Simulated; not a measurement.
## CoSi2 (Fm-3m): free strain along [100] against strain, fitted and tested on a withheld row

The database entry behind the starting cell differs from later determinations by our own check (0.1 to 0.3 % short, probably kX units), so it need not match the best structure at ambient conditions.

System: CoSi2 (Fm-3m), 2 Si and 1 Co in the cell. From the study “CoSi2 (Fm-3m): modes against uniaxial strain along [001]”.

Method: DFT PBEsol, scalar-relativistic, plane waves, PAW; PAW set soft_1. Settings shared by all rows: cutoff 420 eV. The runs are without spin polarisation, although the cell has an odd electron count. The PAW files were made for PBE; the program adapts parts of them to the functional of the run, but their partial waves stay those of PBE, an approximation that was not tested in this session. Only the zone centre was solved, so an instability at another wavevector cannot show here.

Stress is positive in compression; energies are extrapolated to zero smearing, and E0 is that at rest; the edges not held and the atoms are relaxed in each cell; all runs use 16×16×16 k points and Methfessel-Paxton smearing of 0.2 eV.

Computed values, one withheld:

| strain (%) | free strain along [100] (%) |
| --- | --- |
| -4 | 1.540 |
| -3 | 1.153 |
| -2 | 0.766 |
| -1 | 0.382 |
| 0 | 0.000 |
| 1 | ? |
| 2 | -0.750 |
| 3 | -1.117 |
| 4 | -1.477 |

Q: Choose a law, fit it, and give the withheld free strain along [100] (strain = 1 %).

**Law.** A free edge answers a strain in proportion at first, so a cubic holds the ratio and its change. In symbols, y = c0 + c1 x + c2 x² + c3 x³, both in %, with free strain along [100] in %.

**Fit.** Least squares on 8 rows gives c0 = 2.3028e-4, c1 = -0.37976, c2 = 0.0019587 and c3 = 1.6383e-4.

| strain (%) | computed | fit | computed − fit |
| --- | --- | --- | --- |
| -4 | 1.540 | 1.5401 | -0.0001 |
| -3 | 1.153 | 1.1527 | 0.0003 |
| -2 | 0.766 | 0.7663 | -0.0003 |
| -1 | 0.382 | 0.3818 | 0.0002 |
| 0 | 0.000 | 0.0002 | -0.0002 |
| 2 | -0.750 | -0.7501 | 0.0001 |
| 3 | -1.117 | -1.1170 | 0.0000 |
| 4 | -1.477 | -1.4770 | 0.0000 |

At zero strain the ratio is −c1 = 0.38, the Poisson ratio for this pair of directions.

**Prediction.** At strain = 1 % the law predicts -0.3774 %. The computed value is -0.378 %, within one unit of its last digit of the prediction. The row lies between fitted rows, so this is an interpolation. The miss is of the size of the rounding of the printed values.

Measured cost of this study's runs, whether or not they are used above (PBEsol, CoSi2, 3 atoms, cutoff 420 eV), all on 4 threads of Intel Xeon at 2.50GHz (Skylake/Cascade Lake), shared host:

| run | k-mesh | runs | wall time |
| --- | --- | --- | --- |
| cell relaxation | 14×14×14 | 1 | 13 s |
| cell relaxation | 16×16×16 | 9 | 13 to 47 s each |
| DFPT phonons | 16×16×16 | 9 | 40 s to 1.9 min each |

[Hosts, paths, dates, database ids (printed as entryN), source tags and the programs' standing remarks are cut or masked in the printed files.]
